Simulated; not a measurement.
# Bands by layer and vacuum level of trilayer T-TaS2, part 3 of 4

How far below the vacuum do the levels of trilayer T-TaS2 lie, and where along the normal do they sit? The plain 1×1 cell leaves out the charge-density wave that the real sheet forms.

DFT, PBEsol, plane-wave PAW, default files, scalar-relativistic (the session's first sound run).

So far, work function, upper face (eV): step 3 (layer-resolved bands, DOS and potential) 5.14.

## Step 4: With LDA

This step: DFT, LDA, plane-wave PAW, default files, scalar-relativistic.

The run is repeated with LDA on the same cell, to see how much the levels hang on the functional.

The input, input.yaml:

```yaml
crystal:
  lattice:
    - [3.3500000002, 0.0, 0.0]
    - [-1.6750000001, 2.9011851028, 0.0]
    - [0.0, 0.0, 29.65]
  atoms:
    - { symbol: S, position: [0.3333333333, 0.6666666667, 0.7368140301] }
    - { symbol: Ta, position: [0.0, 0.0, 0.6856145868], spin: -0.6 }
    - { symbol: S, position: [0.6666666667, 0.3333333333, 0.6345035085] }
    - { symbol: S, position: [0.3333333333, 0.6666666667, 0.5511527529] }
    - { symbol: Ta, position: [0.0, 0.0, 0.5], spin: 0.6 }
    - { symbol: S, position: [0.6666666667, 0.3333333333, 0.4488472471] }
    - { symbol: S, position: [0.3333333333, 0.6666666667, 0.3654964915] }
    - { symbol: Ta, position: [0.0, 0.0, 0.3143854132], spin: -0.6 }
    - { symbol: S, position: [0.6666666667, 0.3333333333, 0.2631859699] }
magnetization:
  spin_polarized: true
kpoints:
  mp_grid: { grid: [12, 12, 1] }
scf:
  occupations: { method: fermi_dirac, width: 0.02 }
  n_extra_bands: 10
hamiltonian:
  xc: lda
  pseudopotentials: { kind: paw }
output:
  forces: true
  write_potential: true
  volumetric_format: []
  eigenstates:
    kpoints:
      - [0.33333333, 0.33333333, 0.0]
      - [0.31666667, 0.31666667, 0.0]
      - [0.3, 0.3, 0.0]
      - [0.28333333, 0.28333333, 0.0]
      - [0.26666667, 0.26666667, 0.0]
      - [0.25, 0.25, 0.0]
      # [... 40 more points ...]
      - [0.36666667, 0.26666667, 0.0]
      - [0.35, 0.3, 0.0]
    e_range: [-8.0, 6.0]
    unfold:
      supercell_matrix: [[1, 0, 0], [0, 1, 0], [0, 0, 1]]
      layers:
        axis: 3
        edges: [0.128279, 0.339941, 0.423244, 0.576756, 0.660058, 0.87172]
```

On the command line:

```console
> dft run input.yaml --threads 4 --pin off --max-ram 8192MiB --backend cpu --events-out ev --progress --plain --runs-dir out
```

Numbers of over 12 decimals in the logs are rounded to 6 here.

The log of the run:

```text
[...]
Crystal: 9 atoms, lattice volume = 288.167 Å³
Basis set: ecut = 420 eV, 5703 PW (Γ)
Bands: 48, of which v1, the nominal top of the filled ones, is band 38 counted from 1 (37 counted from 0)
Symmetry: 12 space group operations
[...]
k-points: 19 of 144
[...]
Starting moments: Σ|m| = 1.8 μB on 3 of 9 sites
[...]
SCF iter   1: F=—  HF=-34276.709666 eV  |F-HF|=—  |Δ(HF+E_count)|=         —  Δρ=2.03e-2 (↑1.85e-2 ↓2.03e-2)  dr2=4.69e0  dr2_m=1.34e-1  M=-0.012 μB ∫|m|=0.221 μB  β_m=0.30  ethr=3.10e-3  ⟨swp⟩=9.0  Hψ=8679  notcnv=0  defer=4
[...]
SCF iter  11: F=-34274.740900 eV  HF=-34274.740900 eV  |F-HF|=4.37e-11  |Δ(HF+E_count)|=  5.38e-10  Δρ=1.59e-7 (↑1.59e-7 ↓1.19e-7)  dr2=1.67e-10  dr2_m=1.70e-11  M=0.000 μB ∫|m|=0.000 μB  ethr=5.17e-12  ⟨swp⟩=17.6  Hψ=13772  notcnv=0
SCF 1 converged in 11 iterations: F = -34274.740900 eV  dr2 = 1.67e-10
[...]
WARN: The output density's exchange-correlation potential varies sharply where the density is thin. Do not read a vacuum level from v_tot or v_xc, or from such a field of the output density. On a cell that repeats whose density bears no net charge and no dipole along the vacuum's axis use v_es (v_loc + v_h of the components); under efield.dipole_correction with no amplitude use v_es + v_field, which holds any externa [...]
[...]
SCF converged after 11 iterations
Magnetization: 0.0000 μB (37.5000 up, 37.5000 down)
Absolute magnetization: 0.0000 μB (∫|ρ↑−ρ↓|, with the PAW one-centre terms)
[...]
Per-site moments (μB) at R_I (Å): [(2.3475081261356085e-7, 1.014226), (-2.901410043266996e-7, 1.013559), (3.8080348362546374e-7, 1.013559), (-5.06575932300412e-7, 1.013873), (1.2670175915162224e-6, 1.013873), (-5.065759323181473e-7, 1.013873), (3.8080348362455445e-7, 1.013559), (-2.9014100431948507e-7, 1.013559), (2.347508126382938e-7, 1.014226)]
Free energy (F): -34274.740900 eV
[...]
Internal energy: -34274.736744 eV  (E = F + TS)
E sigma→0 (E₀):  -34274.738822 eV
Entropy (-TS):   -0.004156 eV (-0.462 meV/atom)
Fermi energy:    3.993208 eV
[...]
--- Forces (eV/Å), atoms counted from 1 ---
  atom   1  S     -0.00000000    -0.00000000    -0.13008975
  atom   2  Ta     0.00000000     0.00000000     0.02860799
  atom   3  S      0.00000000     0.00000000     0.25641171
  atom   4  S     -0.00000000    -0.00000000    -0.20783262
  atom   5  Ta     0.00000000     0.00000000     0.00000000
  atom   6  S     -0.00000000     0.00000000     0.20783262
  atom   7  S     -0.00000000    -0.00000000    -0.25641171
  atom   8  Ta    -0.00000000    -0.00000000    -0.02860799
  atom   9  S     -0.00000000     0.00000000     0.13008975
  max |Σ_I F_I| component: 5.55e-17 eV/Å
--- Band table (eV; the first three rows and the last of 38) ---
  k-point 0 ↑: bands = [... 34 lower, 3.3873, 3.3873, 4.0508, 4.0508, 4.0661, 4.0661, 4.1122, 4.1122, ... 6 higher]
  k-point 1 ↑: bands = [... 34 lower, 2.8347, 2.9658, 4.0874, 4.1648, 4.1847, 4.5035, 4.5258, 4.5635, ... 6 higher]
  k-point 2 ↑: bands = [... 34 lower, 2.4395, 2.7136, 3.8050, 3.9227, 3.9900, 5.0077, 5.1087, 5.1404, ... 6 higher]
  k-point 18 ↓: bands = [... 34 lower, 0.5991, 0.9793, 5.3047, 5.3183, 5.3183, 5.3337, 5.3938, 5.6407, ... 6 higher]
```

Wall time 1.7 min (4 threads of Arm Neoverse N1, shared host); peak memory 1.1 GiB.

Numbers from this step:

```
free energy               : -34274.7409 eV
energy at zero smearing   : -34274.7388 eV
smearing term TS          : 0.004156 eV
Fermi energy              : 3.993 eV
work function, upper face : 5.356 eV
work function, lower face : 5.356 eV
```

A(k,E), total, spin up over k along the path and E. Zero: Fermi level.

Ten even steps from '_' (0.1 eV⁻¹) to '@' (10.1 eV⁻¹), each cell a mean:
```
____::--============----::--======--::______________..______
______----..______________________________::======--..______
__::==::::----::____________________..::==**++====++**==..__
====..______..::::..__________....::==##++..______..::++**==
%%==::::::....__::::::..__..::::++**==__________________--%%
..==**++----========--::::::==**--____________________..--..
______::======--==**@@@@**@@##::____________________::::____
____________..........::**--::--==--..____________::::______
______________________==%%++..____::------::::..--..________
________________..::++##--****--....__..::::----..__________
____________::--::++++______==++++==------::----..__________
________::==--::++++::......::==::==++======----==::..______
....--==::__::==----..______..--::__............::====--::..
##**==::--****==::____......____--::....::......::--==--++##
****##%%%%++--::====++##@@%%++==++##****####****++++**####**
__..--==::::--==----==::..::------::--::::--====++++++==..__
..----::::==++--::::__________..::::----::::::::::::..::--..
@@**==--====::::::..............::::--==::::::::::----==++@@
==++++++==----::....__________....::::----..__________..====
________________....................__..::--..____..==--____
____________________............__________..--====--..______
____________________________________________________________
```
Columns: k along the path (Å⁻¹) from 0 to 2.96; rows upwards: E (eV) from -7.7 to 3.73.

Peaks of A(k,E) at the labelled points: for each region the eleven nearest the zero at most, each over 6 % of that point's highest, and the highest may be left out; weight and spread sum the levels within three half widths or 0.3 eV, so near peaks share levels. Peaks of the spectral function, the first 40 of 93 rows:

```tsv
point	weight on	E (eV)	A (1/eV)	weight near the peak	rms spread of levels (eV)
K	total	-5.58	38.84	12	0.093
K	total	-5.26	26.53	10	0.145
K	total	-3.88	11.74	6	0.1
K	total	-3.66	23.53	16	0.163
K	total	-3.54	26.59	14	0.116
K	total	-3.42	29	14	0.116
K	total	-3.02	9.675	2	0
K	total	1.34	36.7	10	0.031
K	total	1.64	19.15	8	0.14
K	total	2.04	16.95	4	0
K	top	-5.58	4.455	1.199	0.088
K	top	-5.26	9.588	2.514	0.075
K	top	-3.88	2.358	1.12	0.101
K	top	-3.54	7.23	3.281	0.106
K	top	-3.42	6.594	3.281	0.106
K	top	-3.02	1.338	0.236	0
K	top	1.34	9.881	2.564	0.024
K	top	1.64	6.716	2.604	0.146
K	top	2.04	3.748	0.855	0
K	middle	-5.82	5.553	4.692	0.106
K	middle	-5.56	14.17	5.578	0.165
K	middle	-5.26	4.566	3.581	0.128
K	middle	-3.88	4.466	2.37	0.102
K	middle	-3.68	7.428	4.377	0.186
K	middle	-3.4	7.6	3.53	0.135
K	middle	-3.02	4.205	0.946	0
K	middle	1.34	12.38	3.709	0.039
K	middle	2.04	7.174	1.758	0
Γ	total	-3.9	43.26	12	0.027
Γ	total	-3.46	9.593	2	0
Γ	total	-2.42	8.248	2	0
Γ	total	-1.26	9.451	2	0
Γ	total	-0.86	21.77	12	0.111
Γ	total	-0.72	25.09	12	0.111
Γ	total	-0.62	23.38	12	0.111
Γ	total	0.08	45.75	14	0.059
Γ	total	0.76	9.301	2	0
Γ	total	1.12	8.69	2	0
Γ	total	3.7	15.85	4	0
Γ	top	-6.4	2.658	0.655	0
```

From the Fermi level. Table of planar mean, electrostatic potential by z:

```tsv
z (Å)	planar mean, electrostatic potential (eV)
0	5.36
1	5.36
2	5.36
3	5.36
4	5.36
5	5.35
6	5.20
7	1.57
8	-7.59
9	-13.6
10	-8.34
11	-6.62
12	3.43
13	-5.53
14	-7.34
15	-15.5
16	-7.60
17	-0.708
18	1.36
19	-7.65
20	-13.5
21	-8.31
22	-6.55
23	4.14
24	5.31
25	5.35
26	5.36
27	5.36
28	5.36
29	5.36
```

Levels are drawn here with a half width of 0.08 eV, so heights of A(k,E) don't compare between steps with other widths.

Side by side:

```tsv
quantity	this run	base run	difference
work function, upper face (eV)	5.3564	5.1446	0.212
work function, lower face (eV)	5.3564	5.1446	0.212
```

One result that differs is the work function, upper face, 5.36 eV against 5.14 eV.

No moment survives the cycle: this start ends non-magnetic.

## Step 5: Constant-energy maps

This step: DFT, PBEsol, plane-wave PAW, default files, scalar-relativistic.

Analysers record intensity over the zone at fixed energy, so the same weights are taken on a square grid of wave vectors.

input.yaml, the sections that differ from step 4:

```yaml
hamiltonian:
  xc: pbesol
  pseudopotentials: { kind: paw }
output:
  forces: true
  write_potential: true
  volumetric_format: []
  eigenstates:
    kpoints:
      - [0.283954, -0.262091, 0.0]
      - [0.3734597, -0.3068439, 0.0]
      - [0.4629655, -0.3515968, 0.0]
      - [-0.4475288, -0.3963497, 0.0]
      - [-0.358023, -0.4411026, 0.0]
      - [-0.2685173, -0.4858554, 0.0]
      # [... 73 more points ...]
      - [-0.0895058, 0.0447529, 0.0]
      - [0.0, 0.0, 0.0]
    e_range: [-3.0, 1.5]
    unfold:
      supercell_matrix: [[1, 0, 0], [0, 1, 0], [0, 0, 1]]
      layers:
        axis: 3
        edges: [0.128279, 0.339941, 0.423244, 0.576756, 0.660058, 0.87172]
# crystal, magnetization, kpoints, scf: as in step 4
```

The log of the run:

```text
[...]
Crystal: 9 atoms, lattice volume = 288.167 Å³
Basis set: ecut = 420 eV, 5703 PW (Γ), exchange–correlation on 48×48×400 points (8 copies of the dense FFT grid, shifted against one another)
Bands: 48, of which v1, the nominal top of the filled ones, is band 38 counted from 1 (37 counted from 0)
Symmetry: 12 space group operations
[...]
k-points: 19 of 144
[...]
Starting moments: Σ|m| = 1.8 μB on 3 of 9 sites
[...]
SCF iter   1: F=—  HF=-34740.442959 eV  |F-HF|=—  |Δ(HF+E_count)|=         —  Δρ=2.00e-2 (↑1.83e-2 ↓2.00e-2)  dr2=4.53e0  dr2_m=1.20e-1  M=-0.037 μB ∫|m|=0.332 μB  β_m=0.30  ethr=3.10e-3  ⟨swp⟩=9.0  Hψ=8659  notcnv=0  defer=5
[...]
SCF iter  12: F=-34738.569539 eV  HF=-34738.569539 eV  |F-HF|=3.42e-10  |Δ(HF+E_count)|=   6.97e-9  Δρ=1.24e-7 (↑1.24e-7 ↓7.79e-8)  dr2=1.31e-10  dr2_m=1.79e-11  M=0.000 μB ∫|m|=0.000 μB  ethr=1.00e-12  ⟨swp⟩=17.0  Hψ=13064  notcnv=0
SCF 1 converged in 12 iterations: F = -34738.569539 eV  dr2 = 1.31e-10
[...]
SCF converged after 12 iterations
Magnetization: 0.0000 μB (37.5000 up, 37.5000 down)
Absolute magnetization: 0.0000 μB (∫|ρ↑−ρ↓|, with the PAW one-centre terms)
[...]
Per-site moments (μB) at R_I (Å): [(-5.452883438238387e-7, 1.014226), (9.85384358055965e-7, 1.013559), (-4.4148644242174705e-7, 1.013559), (-5.92222812882522e-7, 1.013873), (3.030482546101463e-6, 1.013873), (-5.922228128988374e-7, 1.013873), (-4.4148644235666443e-7, 1.013559), (9.853843581116444e-7, 1.013559), (-5.452883438170995e-7, 1.014226)]
Free energy (F): -34738.569539 eV
[...]
Internal energy: -34738.565704 eV  (E = F + TS)
E sigma→0 (E₀):  -34738.567622 eV
Entropy (-TS):   -0.003834 eV (-0.426 meV/atom)
Fermi energy:    4.188186 eV
[...]
--- Forces (eV/Å), atoms counted from 1 ---
  atom   1  S     -0.00000000    -0.00000000     0.15215858
  atom   2  Ta    -0.00000000     0.00000000     0.03218296
  atom   3  S     -0.00000000     0.00000000     0.07769323
  atom   4  S      0.00000000    -0.00000000    -0.03089038
  atom   5  Ta     0.00000000    -0.00000000     0.00000000
  atom   6  S      0.00000000     0.00000000     0.03089038
  atom   7  S      0.00000000    -0.00000000    -0.07769323
  atom   8  Ta    -0.00000000    -0.00000000    -0.03218296
  atom   9  S      0.00000000     0.00000000    -0.15215858
  max |Σ_I F_I| component: 2.78e-17 eV/Å
--- Band table (eV; the first three rows and the last of 38) ---
  k-point 0 ↑: bands = [... 34 lower, 3.5458, 3.5458, 4.2579, 4.2579, 4.2728, 4.2728, 4.3211, 4.3211, ... 6 higher]
  k-point 1 ↑: bands = [... 34 lower, 2.9998, 3.1332, 4.2891, 4.3642, 4.3861, 4.7048, 4.7257, 4.7652, ... 6 higher]
  k-point 2 ↑: bands = [... 34 lower, 2.6065, 2.8717, 4.0019, 4.1171, 4.1856, 5.2148, 5.3150, 5.3441, ... 6 higher]
  k-point 18 ↓: bands = [... 34 lower, 0.7533, 1.1229, 5.5180, 5.5264, 5.5264, 5.5479, 5.6093, 5.8494, ... 6 higher]
```

Run time: 2.1 min. Hardware: 4 threads; peak memory 1.3 GiB; 8.4 min of CPU time.

Numbers from this step:

```
free energy               : -34738.5695 eV
energy at zero smearing   : -34738.5676 eV
smearing term TS          : 0.003834 eV
Fermi energy              : 4.188 eV
work function, upper face : 5.145 eV
work function, lower face : 5.145 eV
```

A(k, E = -0.30 eV), top over kx and ky. Zero: Fermi level; centre [0, 0, 0]; axes [1, 0, 0], [0, 1, 0].

Ten even steps from '_' (0.02 eV⁻¹) to '@' (2.63 eV⁻¹):
```
::++##--______##__##______--##++::
..____________++__++____________..
..____________++__++____________..
==++++..______**__**______..++++==
--____++**____@@__@@____**++____--
**++____..##__::@@::__##..____++**
__::@@::__::==__::__==::__::@@::__
______::##@@++......++@@##::______
______________..--..______________
______::##@@++......++@@##::______
__::@@::__::==__::__==::__::@@::__
**++____..##__::@@::__##..____++**
--____++**____@@__@@____**++____--
==++++..______**__**______..++++==
..____________++__++____________..
..____________++__++____________..
::++##--______##__##______--##++::
```
Columns: kx (Å⁻¹) from -1.34 to 1.34; rows upwards: ky (Å⁻¹) from -1.34 to 1.34.

A(k, E = -0.80 eV), top over kx and ky. Zero: Fermi level; centre [0, 0, 0]; axes [1, 0, 0], [0, 1, 0].

Values in eV⁻¹, 12 rows by 16 columns, each cell a mean:
```
0.79 0.57 0.13 0.05 0.03 0.03 0.24 0.97 0.97 0.24 0.03 0.03 0.05 0.13 0.57 0.79
0.10 0.06 0.04 0.02 0.01 0.03 0.41 0.90 0.90 0.41 0.03 0.01 0.02 0.04 0.06 0.10
0.74 0.65 0.54 0.23 0.04 0.04 0.21 1.03 1.03 0.21 0.04 0.04 0.23 0.54 0.65 0.74
0.76 1.57 2.22 1.15 0.67 0.09 0.10 0.73 0.73 0.10 0.09 0.67 1.15 2.22 1.57 0.76
0.07 0.35 0.86 2.00 2.09 0.77 0.13 0.19 0.19 0.13 0.77 2.09 2.00 0.86 0.35 0.07
0.02 0.02 0.04 0.07 0.12 0.16 0.23 1.14 1.14 0.23 0.16 0.12 0.07 0.04 0.02 0.02
0.02 0.02 0.04 0.07 0.12 0.16 0.23 1.14 1.14 0.23 0.16 0.12 0.07 0.04 0.02 0.02
0.07 0.35 0.86 2.00 2.09 0.77 0.13 0.19 0.19 0.13 0.77 2.09 2.00 0.86 0.35 0.07
0.76 1.57 2.22 1.15 0.67 0.09 0.10 0.73 0.73 0.10 0.09 0.67 1.15 2.22 1.57 0.76
0.74 0.65 0.54 0.23 0.04 0.04 0.21 1.03 1.03 0.21 0.04 0.04 0.23 0.54 0.65 0.74
0.10 0.06 0.04 0.02 0.01 0.03 0.41 0.90 0.90 0.41 0.03 0.01 0.02 0.04 0.06 0.10
0.79 0.57 0.13 0.05 0.03 0.03 0.24 0.97 0.97 0.24 0.03 0.03 0.05 0.13 0.57 0.79
```
Columns: kx (Å⁻¹) from -1.34 to 1.34; rows upwards: ky (Å⁻¹) from -1.34 to 1.34.

Levels are drawn here with a half width of 0.08 eV, so heights of A(k,E) don't compare between steps with other widths.

In the map at -0.30 eV the intensity peaks 0.53 Å⁻¹ from the map's centre (the map runs past the first zone), and 33 % of the points pass 30 % of that peak; the grid step of 0.17 Å⁻¹ is coarse against sharp contours.

(Continued in part 4 of 4.)

[Logs are printed without paths, hosts, clocks, repeated set-up lines and the standing remarks that a program may print on its own settings, such as how far it seeks lower states.]

[Hosts, paths, dates, database ids (printed as entryN), source tags and the programs' standing remarks are cut or masked in the printed files.]

[Maps of the electrostatic potential energy from the program leave out the sawtooth potential of an applied field or a dipole correction, so their vacuum need not be flat; work functions include it.]
